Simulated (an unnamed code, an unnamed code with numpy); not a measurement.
# TaCuN2: photoexcited carriers and the lattice, part 2 of 2

Wanted: the softening of TaCuN2 under strong photoexcitation. The cell was relaxed beforehand at this level; its volume lies 1.5 % under that of the starting entry.

unnamed code; DFT PBEsol, scalar-relativistic, plane waves, PAW.

So far. Step 3 (Ground state, excited electrons 0 e/cell): At this level the gap is 0.37 eV on the k-mesh of the self-consistent run, which can miss the band edges. The relaxed cell has a = 3.122, c = 17.342 Å (conventional setting).

## (4) Phonons, excited electrons 0 e/cell

Small displacements give forces, and their differences give the force constants; the supercell sets the range that they can have.

File input.yaml:

```yaml
crystal:
  lattice:
    - [1.5608003995, 0.9011285308, 5.7806876621]
    - [-1.5608003995, 0.9011285308, 5.7806876621]
    - [0.0, -1.8022570616, 5.7806876621]
  atoms:
    - { symbol: Ta, position: [0.5, 0.5, 0.5] }
    - { symbol: Cu, position: [1.0, 0.0, 0.0] }
    - { symbol: "N", position: [0.1055681478, 0.1055681478, 0.1055681478] }
    - { symbol: "N", position: [0.8944318522, 0.8944318522, 0.8944318522] }
kpoints:
  mp_grid: { grid: [12, 12, 12] }
hamiltonian:
  xc: pbesol
scf:
  occupations: { method: fermi_dirac, width: 0.05 }
  n_extra_bands: 10
output:
  eigenvalues: true
phonons:
  method: fd
  supercell: [1, 1, 1]
```

On the command line:

```
$ dft run input.yaml --threads 4 --pin off --max-ram 8192MiB --backend cpu --events-out ev --progress --plain --runs-dir out
```

Numbers of over 12 decimals in the logs are rounded to 6 here.

Log:

```text
[...]
Crystal: 4 atoms, lattice volume = 48.783 Å³
Basis set: ecut = 420 eV, 955 PW (Γ), exchange–correlation on 90×90×90 points (8 copies of the dense FFT grid, shifted against one another)
Bands: 31, of which v1, the nominal top of the filled ones, is band 21 counted from 1 (20 counted from 0)
Symmetry: 12 space group operations
k-points: 189 of 1728
[...]
SCF iter   1: F=—  HF=-17154.688965 eV  |F-HF|=—  |Δ(HF+E_count)|=         —  Δρ=1.53e-2  dr2=1.00e-1  ethr=1.77e-3  ⟨swp⟩=5.9  Hψ=23904  notcnv=0  defer=105
[...]
SCF iter   8: F=-17154.668420 eV  HF=-17154.668420 eV  |F-HF|=1.09e-11  |Δ(HF+E_count)|=  1.06e-10  Δρ=3.22e-7  dr2=3.25e-11  ethr=1.00e-12  ⟨swp⟩=7.6  Hψ=26130  notcnv=0
SCF 1 converged in 8 iterations: F = -17154.668420 eV  dr2 = 3.25e-11
[...]
Symmetry: 2 space group operations
k-points: 476 of 1728 (time reversal used)
[...]
SCF iter   7: F=-17154.668391 eV  HF=-17154.668391 eV  |F-HF|=0.00e0  |Δ(HF+E_count)|=  3.64e-12  Δρ=8.90e-8  dr2=1.78e-12  ethr=1.00e-12  ⟨swp⟩=4.8  Hψ=59392  notcnv=0
SCF 2 converged in 7 iterations: F = -17154.668391 eV  dr2 = 1.78e-12
[...]
SCF iter   6: F=-17154.668398 eV  HF=-17154.668398 eV  |F-HF|=3.64e-12  |Δ(HF+E_count)|=  4.73e-11  Δρ=1.81e-7  dr2=5.86e-12  ethr=1.00e-12  ⟨swp⟩=4.7  Hψ=65311  notcnv=0
SCF 3 converged in 6 iterations: F = -17154.668398 eV  dr2 = 5.86e-12
[...]
SCF iter   7: F=-17154.668377 eV  HF=-17154.668377 eV  |F-HF|=3.64e-12  |Δ(HF+E_count)|=  1.46e-11  Δρ=8.82e-8  dr2=1.30e-12  ethr=1.00e-12  ⟨swp⟩=5.4  Hψ=54982  notcnv=0
SCF 4 converged in 7 iterations: F = -17154.668377 eV  dr2 = 1.30e-12
[...]
SCF iter   8: F=-17154.668379 eV  HF=-17154.668379 eV  |F-HF|=3.64e-12  |Δ(HF+E_count)|=  3.64e-12  Δρ=1.31e-9  dr2=4.87e-16  ethr=1.00e-12  ⟨swp⟩=2.3  Hψ=38042  notcnv=0
SCF 5 converged in 8 iterations: F = -17154.668379 eV  dr2 = 4.87e-16
SCF converged after 8 iterations
Free energy (F): -17154.668420 eV
[...]
Internal energy: -17154.668330 eV  (E = F + TS)
E sigma→0 (E₀):  -17154.668375 eV
Entropy (-TS):   -0.000090 eV (-0.023 meV/atom)
Fermi energy:    13.302885 eV
[...]
--- Forces (eV/Å), atoms counted from 1 ---
  atom   1  Ta    -0.00000000     0.00000000     0.00000000
  atom   2  Cu     0.00000000     0.00000000     0.00000000
  atom   3  N     -0.00000000    -0.00000000    -0.00049440
  atom   4  N      0.00000000     0.00000000     0.00049440
  max |Σ_I F_I| component: 2.31e-18 eV/Å
--- Band table (eV; the first three rows and the last of 189) ---
  k-point 0: bands = [... 17 lower, 11.2839, 11.2839, 12.0747, 12.0747, 14.3741, 14.3741, 14.6348, 17.5219, ... 6 higher]
  k-point 1: bands = [... 17 lower, 11.2550, 11.3581, 11.6328, 11.8382, 14.5141, 14.7133, 14.7266, 17.6637, ... 6 higher]
  k-point 2: bands = [... 17 lower, 11.2138, 11.2539, 11.6518, 11.7248, 14.5863, 14.9881, 15.4198, 17.9149, ... 6 higher]
  k-point 188: bands = [... 17 lower, 11.1303, 11.1303, 13.1425, 13.1425, 14.3058, 14.3058, 16.0727, 17.8484, ... 6 higher]
--- Phonons: 4 displaced members + reference (amplitude 0.0025 Å, Σ member SCF iterations 28) ---
  symmetry images taken by strict's conditions (phonons.symmetry_images: auto; settled by no image being taken that strict refuses)
  ASR residual: 8.764e-4 → 0.000e0 eV/Å²; symmetrization residual: 5.565e-4 eV/Å²
  largest component of a force at the reference: 4.9e-4 eV/Å
  ASR residual per site (eV/Å²): 8.76e-4 5.99e-4 3.01e-4 3.01e-4
  Γ frequencies (cm⁻¹): 0.00 0.00 0.00 70.58 70.58 198.67 198.67 242.15 515.55 515.55 662.55 789.38
  density of states and harmonic sums: on the 23×23×23 q-mesh, interpolated from the force constants of a 1×1×1 supercell (no non-analytic term)
  largest difference from the sums on the solved wave vectors: F 5.33e-1 eV, S 7.92e-4 and C_V 2.58e-4 eV/K
  zero-point energy: 0.222259 eV/cell   skipped modes (ω ≤ 0): 3   left out of the sums: 2.05e-5 of the cell's modes: C_V's classical limit lies that fraction below 3 k_B per atom; for a crystal, a wire or a layer, F and S can be off by more, and a phonons.interpolated_qmesh denser along its periods is the remedy for the sampling
```

Run time: 44 s. Hardware: 4 threads of Arm Neoverse V2, shared host; peak memory 1.1 GiB.

This step gave:

| Property | Result |
| --- | --- |
| point group | -3m |

## (5) Self-consistent run, excited carriers

Changes to input.yaml since step 4:

```diff
@@ -15,8 +15,8 @@
 scf:
-  occupations: { method: fermi_dirac, width: 0.05 }
+  occupations: { method: fermi_dirac, width: 0.05, conduction_electrons: 0.08 }
   n_extra_bands: 10
 output:
+  forces: true
+  stress: true
   eigenvalues: true
-phonons:
-  method: fd
-  supercell: [1, 1, 1]
+  populations: true
```

Log:

```text
[...]
Crystal: 4 atoms, lattice volume = 48.783 Å³
Basis set: ecut = 420 eV, 955 PW (Γ), FFT grids on a1−a3, a2−a3, a3, exchange–correlation on 48×48×90 points (8 copies of the dense FFT grid, shifted against one another)
Bands: 32, of which v1, the nominal top of the filled ones, is band 21 counted from 1 (20 counted from 0)
Symmetry: 12 space group operations
[...]
k-point 2: bands = [... 17 lower, 11.1506, 11.1686, 11.6135, 11.6837, 14.6112, 14.9913, 15.4461, 17.8974, ... 7 higher]
  k-point 188: bands = [... 17 lower, 11.0443, 11.0443, 13.1067, 13.1067, 14.3414, 14.3414, 16.0990, 17.8104, ... 7 higher]
--- Löwdin populations: 4 sites ---
  site symbol       q [e]
     0     Ta     11.7405
     1     Cu     18.3717
     2      N      5.8571
     3      N      5.8571
  spilling = 0.004133 (of n_electrons = 42.000000)
[key lines of the parts left out:]
SCF converged after 13 iterations
Free energy (F): -17154.601237 eV
Fermi energy:    13.228757 (holes 12.670081, electrons 13.787433) eV
P = ⅓ Tr σ = 0.1050 GPa (1.050 kbar)
```

The job ended after 4.9 s (4 threads; peak memory 0.56 GiB; 19 s of CPU time).

Forces of up to 0.17 eV/Å remain, so this geometry is not at rest at this level.

## (6) Phonons, excited electrons 0.08 e/cell

Changes to input.yaml since step 5:

```diff
@@ -18,5 +18,5 @@
 output:
-  forces: true
-  stress: true
   eigenvalues: true
-  populations: true
+phonons:
+  method: fd
+  supercell: [1, 1, 1]
```

Log:

```text
[...]
Crystal: 4 atoms, lattice volume = 48.783 Å³
Basis set: ecut = 420 eV, 955 PW (Γ), exchange–correlation on 90×90×90 points (8 copies of the dense FFT grid, shifted against one another)
Bands: 32, of which v1, the nominal top of the filled ones, is band 21 counted from 1 (20 counted from 0)
Symmetry: 12 space group operations
k-points: 189 of 1728
[...]
k-point 2: bands = [... 17 lower, 11.1507, 11.1687, 11.6136, 11.6837, 14.6112, 14.9913, 15.4461, 17.8975, ... 7 higher]
  k-point 188: bands = [... 17 lower, 11.0445, 11.0445, 13.1068, 13.1068, 14.3414, 14.3414, 16.0990, 17.8104, ... 7 higher]
[...]
ASR residual: 4.089e-4 → 0.000e0 eV/Å²; symmetrization residual: 1.534e-4 eV/Å²
  largest component of a force at the reference: 1.7e-1 eV/Å
  ASR residual per site (eV/Å²): 4.09e-4 9.63e-5 1.40e-4 1.40e-4
[...]
[key lines of the parts left out:]
SCF converged after 16 iterations
Free energy (F): -17154.601237 eV
Fermi energy:    13.228808 (holes 12.670168, electrons 13.787448) eV
```

Elapsed: 55 s, on 4 threads; peak memory 1.1 GiB; 3.5 min of CPU time.

## (7) Self-consistent run, excited carriers

input.yaml, the sections that differ from step 6:

```yaml
scf:
  occupations: { method: fermi_dirac, width: 0.05, conduction_electrons: 0.24 }
  n_extra_bands: 10
output:
  forces: true
  stress: true
  eigenvalues: true
  populations: true
# crystal, kpoints, hamiltonian: as in step 6
# phonons: removed
```

Log:

```text
[...]
Crystal: 4 atoms, lattice volume = 48.783 Å³
Basis set: ecut = 420 eV, 955 PW (Γ), FFT grids on a1−a3, a2−a3, a3, exchange–correlation on 48×48×90 points (8 copies of the dense FFT grid, shifted against one another)
Bands: 32, of which v1, the nominal top of the filled ones, is band 21 counted from 1 (20 counted from 0)
Symmetry: 12 space group operations
[...]
k-point 2: bands = [... 17 lower, 10.9795, 11.0283, 11.5569, 11.6129, 14.6728, 14.9987, 15.5138, 17.8653, ... 7 higher]
  k-point 188: bands = [... 17 lower, 10.8529, 10.8529, 13.0449, 13.0449, 14.4271, 14.4271, 16.1602, 17.7280, ... 7 higher]
--- Löwdin populations: 4 sites ---
  site symbol       q [e]
     0     Ta     11.7669
     1     Cu     18.3414
     2      N      5.8532
     3      N      5.8532
  spilling = 0.004410 (of n_electrons = 42.000000)
[key lines of the parts left out:]
SCF converged after 13 iterations
Free energy (F): -17154.379012 eV
Fermi energy:    13.231499 (holes 12.423655, electrons 14.039342) eV
P = ⅓ Tr σ = 0.5040 GPa (5.040 kbar)
```

Run time: 5 s. Hardware: 4 threads; peak memory 0.57 GiB; 19 s of CPU time.

## (8) Phonons, excited electrons 0.24 e/cell

Changes to input.yaml since step 7:

```diff
@@ -18,5 +18,5 @@
 output:
-  forces: true
-  stress: true
   eigenvalues: true
-  populations: true
+phonons:
+  method: fd
+  supercell: [1, 1, 1]
```

Log:

```text
[...]
Crystal: 4 atoms, lattice volume = 48.783 Å³
Basis set: ecut = 420 eV, 955 PW (Γ), exchange–correlation on 90×90×90 points (8 copies of the dense FFT grid, shifted against one another)
Bands: 32, of which v1, the nominal top of the filled ones, is band 21 counted from 1 (20 counted from 0)
Symmetry: 12 space group operations
k-points: 189 of 1728
[...]
k-point 2: bands = [... 17 lower, 10.9796, 11.0284, 11.5570, 11.6129, 14.6728, 14.9987, 15.5138, 17.8654, ... 7 higher]
  k-point 188: bands = [... 17 lower, 10.8530, 10.8530, 13.0450, 13.0450, 14.4271, 14.4271, 16.1602, 17.7281, ... 7 higher]
[...]
ASR residual: 5.832e-4 → 0.000e0 eV/Å²; symmetrization residual: 2.893e-4 eV/Å²
  largest component of a force at the reference: 4.4e-1 eV/Å
  ASR residual per site (eV/Å²): 5.83e-4 4.08e-4 1.95e-4 1.95e-4
[...]
[key lines of the parts left out:]
SCF converged after 16 iterations
Free energy (F): -17154.379012 eV
Fermi energy:    13.231528 (holes 12.423708, electrons 14.039348) eV
```

It took 51 s on 4 threads; peak memory 1.1 GiB; 3.3 min of CPU time.

## (9) Self-consistent run, excited carriers

input.yaml, the sections that differ from step 8:

```yaml
scf:
  occupations: { method: fermi_dirac, width: 0.05, conduction_electrons: 0.6 }
  n_extra_bands: 10
output:
  forces: true
  stress: true
  eigenvalues: true
  populations: true
# crystal, kpoints, hamiltonian: as in step 8
# phonons: removed
```

Log:

```text
[...]
Crystal: 4 atoms, lattice volume = 48.783 Å³
Basis set: ecut = 420 eV, 955 PW (Γ), FFT grids on a1−a3, a2−a3, a3, exchange–correlation on 48×48×90 points (8 copies of the dense FFT grid, shifted against one another)
Bands: 32, of which v1, the nominal top of the filled ones, is band 21 counted from 1 (20 counted from 0)
Symmetry: 12 space group operations
[...]
k-point 2: bands = [... 17 lower, 10.6455, 10.8411, 11.4798, 11.4885, 14.8030, 15.0221, 15.6539, 17.8093, ... 7 higher]
  k-point 188: bands = [... 17 lower, 10.5136, 10.5136, 12.9095, 12.9095, 14.6099, 14.6099, 16.2873, 17.5638, ... 7 higher]
--- Löwdin populations: 4 sites ---
  site symbol       q [e]
     0     Ta     11.8373
     1     Cu     18.2953
     2      N      5.8308
     3      N      5.8308
  spilling = 0.004903 (of n_electrons = 42.000000)
[key lines of the parts left out:]
SCF converged after 12 iterations
Free energy (F): -17153.660715 eV
Fermi energy:    13.257443 (holes 12.092099, electrons 14.422786) eV
P = ⅓ Tr σ = 1.9193 GPa (19.193 kbar)
```

Run time: 4.4 s. Hardware: 4 threads; peak memory 0.56 GiB; 17 s of CPU time.

## (10) Phonons, excited electrons 0.6 e/cell

Changes to input.yaml since step 9:

```diff
@@ -18,5 +18,5 @@
 output:
-  forces: true
-  stress: true
   eigenvalues: true
-  populations: true
+phonons:
+  method: fd
+  supercell: [1, 1, 1]
```

Log:

```text
[...]
Crystal: 4 atoms, lattice volume = 48.783 Å³
Basis set: ecut = 420 eV, 955 PW (Γ), exchange–correlation on 90×90×90 points (8 copies of the dense FFT grid, shifted against one another)
Bands: 32, of which v1, the nominal top of the filled ones, is band 21 counted from 1 (20 counted from 0)
Symmetry: 12 space group operations
k-points: 189 of 1728
[...]
k-point 2: bands = [... 17 lower, 10.6454, 10.8410, 11.4798, 11.4885, 14.8030, 15.0221, 15.6538, 17.8092, ... 7 higher]
  k-point 188: bands = [... 17 lower, 10.5135, 10.5135, 12.9095, 12.9095, 14.6099, 14.6099, 16.2872, 17.5638, ... 7 higher]
[...]
ASR residual: 7.754e-4 → 0.000e0 eV/Å²; symmetrization residual: 3.415e-4 eV/Å²
  largest component of a force at the reference: 1.0e0 eV/Å
  ASR residual per site (eV/Å²): 7.75e-4 5.96e-4 3.59e-4 3.59e-4
[...]
[key lines of the parts left out:]
SCF converged after 15 iterations
Free energy (F): -17153.660715 eV
Fermi energy:    13.257406 (holes 12.092051, electrons 14.422762) eV
```

Run time: 55 s. Hardware: 4 threads; peak memory 1.1 GiB; 3.6 min of CPU time.

## (11) The series

This step: DFT PBEsol, scalar-relativistic, plane waves, PAW (unnamed code with numpy post-processing).

At the cell of the ground state; adiabatic phonons, no LO-TO term. Series, by row:

```
x electrons a cell held in the conduction bands (e/cell)  carriers (cm^-3)  pressure change (GPa)  gap between the band sets (eV)  Fermi level - valence top (eV)  largest force component (eV/Å)  highest Γ mode (cm⁻¹)  lowest optical Γ mode (cm⁻¹)  lowest mode off Γ (cm⁻¹)
                                                       0                 0                      0                          0.3744                               -                         5.00e-4                  789.4                          70.6                         -
                                                    0.08           1.64e21                  0.107                          0.4245                               -                          0.1686                  786.1                          82.5                         -
                                                    0.24           4.92e21                  0.506                          0.5196                               -                          0.4385                  778.6                          98.7                         -
                                                     0.6           1.23e22                  1.921                          0.7205                               -                           1.001                  735.3                         110.6                         -
```

Frequency against x electrons a cell held in the conduction bands:

```
x electrons a cell held in the conduction bands (e/cell)  highest Γ mode (cm⁻¹)  lowest optical Γ mode (cm⁻¹)
                                                   0.000                    789                          70.6
                                                   0.080                    786                          82.5
                                                   0.240                    779                          98.7
                                                   0.600                    735                           111
```

## (12) Results

| Item | Value |
| --- | --- |
| x electrons a cell held in the conduction bands (e/cell), first and last | 0 and 0.6 |
| carriers (cm^-3), first and last | 0 and 1.23e22 |
| pressure change (GPa), first and last | 0 and 1.921 |
| gap between the band sets (eV), first and last | 0.3744 and 0.7205 |
| largest force component (eV/Å), first and last | 5.00e-4 and 1.001 |
| highest Γ mode (cm⁻¹), first and last | 789.4 and 735.3 |
| lowest optical Γ mode (cm⁻¹), first and last | 70.6 and 110.6 |

In words: With 0.6 excited electrons a cell the highest zone-centre frequency falls by 6.9 %. The highest zone-centre frequency goes from 789 to 735 cm⁻¹ at the last point. At the last point the carriers raise the mean pressure on the clamped cell by 1.9 GPa. Frequencies are ranked by size, not followed by pattern, so where modes cross a single mode can soften far more than these figures show. In the members of the series only the zone centre was solved for the phonons. The ions stay at their ground-state places. The gap column is the Kohn–Sham value and leaves out the change in screened exchange among the carriers. Electrons and holes keep separate Fermi levels, as after a light pulse and before recombination. Spin–orbit coupling is left out, which can shift and split bands of the heavier elements.

[Launcher and loader lines and one remark on files are left out of these logs.]

[Logs are printed without paths, hosts, clocks, repeated set-up lines and the standing remarks that a program may print on its own settings, such as how far it seeks lower states.]

[Hosts, paths, dates, database ids (printed as entryN), source tags and the programs' standing remarks are cut or masked in the printed files.]
